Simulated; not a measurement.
## NaF (Villiaumite): lattice thermal conductivity against temperature, fitted and tested on a withheld row

System: NaF (Villiaumite), 1 Na and 1 F in the cell, space group Fm-3m. Cell as run: a = 3.183, b = 3.183, c = 3.183 Å, angles 60.0, 60.0, 60.0°, 2 atoms. From the study “Heat carried by phonons in NaF (Villiaumite, Fm-3m)”.

Method: DFT LDA, scalar-relativistic, plane waves, PAW; PAW set soft_1. Settings shared by all rows: cutoff 420 eV, 8×8×8 k-mesh, fixed occupations, search for lower states off, third order supercell 4×4×4, pair cutoff 5.183 Å, distances inside cutoff 5, atoms in the supercell 128, q-mesh of the transport sums 23×23×23, isotopes natural, dipole term asked on, 4×4×4 supercell, PAW set soft 1. The program's warnings: rigid motions undeclared and third order batch solves more supercells. A measured thermal conductivity near room temperature is 18.4 W/m/K (arXiv:1611.05714); the calculated 32.5 W/m/K differs by +77 %. The relaxed cell is 9 % smaller in volume than the database cell, which stiffens most phonons and usually raises κ; no run here tested that. Four-phonon, defect and boundary scattering, which are left out, would lower the calculated value; thermal expansion is left out too. The conductivities include the coherence part between close branches; the shares for grains, isotopes, branches and paths are of the relaxation-time populations alone.

Results; the value marked ? is withheld:

```
temperature (K)  lattice thermal conductivity (W/m/K)
            100                                100.90
            150                                 64.94
            200                                 48.58
            300                                 32.54
            400                                 24.53
            500                                     ?
            600                                 16.51
            800                                 12.50
```

**Question.** Choose a law, fit it, and give the withheld lattice thermal conductivity (temperature = 500 K).

**Law.** When phonons scatter mainly on other phonons, their number grows with T and κ falls roughly as 1/T at high temperature, a straight line of ln κ against ln T. Only rows from 300 K up are used. In symbols, ln κ = c0 + c1 ln T, with lattice thermal conductivity in W/m/K.

**Fit.** Least squares on 4 rows: the means are 6.1942 for ln T and 3.00303 for ln κ; the sums about the means are Sxx = 0.563159 and Sxy = -0.549464. So c1 = Sxy/Sxx = -0.97568 and c0 = 3.00303 − c1 × 6.1942 = 9.0466.

```csv
temperature (K),ln T,ln κ,computed,fit,computed − fit
300,5.7038,3.4825,32.54,32.509,0.031
400,5.9915,3.1999,24.53,24.552,-0.022
600,6.3969,2.8040,16.51,16.532,-0.022
800,6.6846,2.5257,12.50,12.486,0.014
```

The exponent is c1 = -0.976, against −1 for the simple law.

**Prediction.** At temperature = 500 K, ln T = 6.2146, the fit gives ln κ = 2.9831, so the law predicts 19.750 W/m/K. The computed value is 19.72 W/m/K, 0.030 below the prediction (0.2 % of it). The row lies between fitted rows, so this is an interpolation.

Measured cost: 3.4 min on 1 × NVIDIA GB200 with 18 threads of Arm Neoverse V2, shared host (finite-displacement phonons and thermal conductivity, LDA, NaF, 2 atoms in the unit cell, k-mesh 8×8×8, cutoff 420 eV, supercell 4×4×4, third-order supercell 4×4×4, dense mesh 23×23×23).

[Logs are printed without paths, hosts, clocks, repeated set-up lines and the standing remarks that a program may print on its own settings, such as how far it seeks lower states.]

[Hosts, paths, dates, database ids (printed as entryN), source tags and the programs' standing remarks are cut or masked in the printed files.]

[A step with changed settings may run another functional than the one named; its input shows which.]
